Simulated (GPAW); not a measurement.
AlP (P6_3mc), treated twice.

Symmetry: P6_3mc, No. 186, hexagonal system. The conventional cell has a = 3.863 Å, b = 3.863 Å, c = 6.341 Å, α = 90.00°, β = 90.00°, γ = 120.00°. Nearest to Al lie 4 P at 2.37 to 2.38 Å. P has 4 Al at 2.37 to 2.38 Å nearest. Farther neighbours are not listed.

```
Al P
1.0
     3.86348    0.00000    0.00000
    -1.93174    3.34587    0.00000
     0.00000    0.00000    6.34144
Al P
2 2
Direct
  0.33333 0.66667 0.00007
  0.66667 0.33333 0.50007
  0.33333 0.66667 0.37493
  0.66667 0.33333 0.87493
```

The cell and positions are those that the Materials Project relaxed with its own functionals (PBE, PBE+U or r2SCAN), kept fixed. This is not the form that AlP usually takes at ambient conditions.

The first (GPAW, G0W0 on LDA, PAW, 3×3×2 mesh, 175 bands, screening to 96 eV, Godby-Needs plasmon pole) moved the gap on the mesh from 2.09 eV to 2.82 eV.

Q: What gap does the second give (GPAW, G0W0 on LDA, PAW, 3×3×2 mesh, 175 bands, screening to 96 eV, full frequency, Hilbert transform)?

2.87 eV, that is +0.04 eV from the first. These two treatments agree here; that need not hold for other pole counts or grids.

These stock PAW sets were not made for GW.

In the G0W0 run levels were corrected at 2 k points alone, so a gap called «on the mesh» is the least over those, and an edge elsewhere would be missed.

Measured cost of this study's runs, whether or not they are used above (GPAW, LDA, AlP, 4 atoms, cutoff 450 eV), all on 4 MPI ranks of Arm Neoverse V2, shared host:

| run | k-mesh | bands | screening cutoff | frequencies | wall time |
| --- | --- | --- | --- | --- | --- |
| SCF | 6×6×4 | – | – | – | 4.4 s |
| states at fixed density | 3×3×2 | 386 | – | – | 13 s |
| G0W0 | 3×3×2 | 175 | 96 eV | plasmon pole | 13 s |
| G0W0 | 3×3×2 | 175 | 96 eV | full frequency | 46 s |

Each time is that of one step. Some steps read the files of earlier runs, which need not all be listed here.

[Paths, hosts, dates, memory and timing lines, banners, echoed tables and standing remarks are left out of the program output.]

[Logs are printed without paths, hosts, clocks, repeated set-up lines and the standing remarks that a program may print on its own settings, such as how far it seeks lower states.]

[Runs of the session that timed out or met a known fault of the program may be left out.]

[Hosts, paths, dates, database ids (printed as entryN), source tags and the programs' standing remarks are cut or masked in the printed files.]
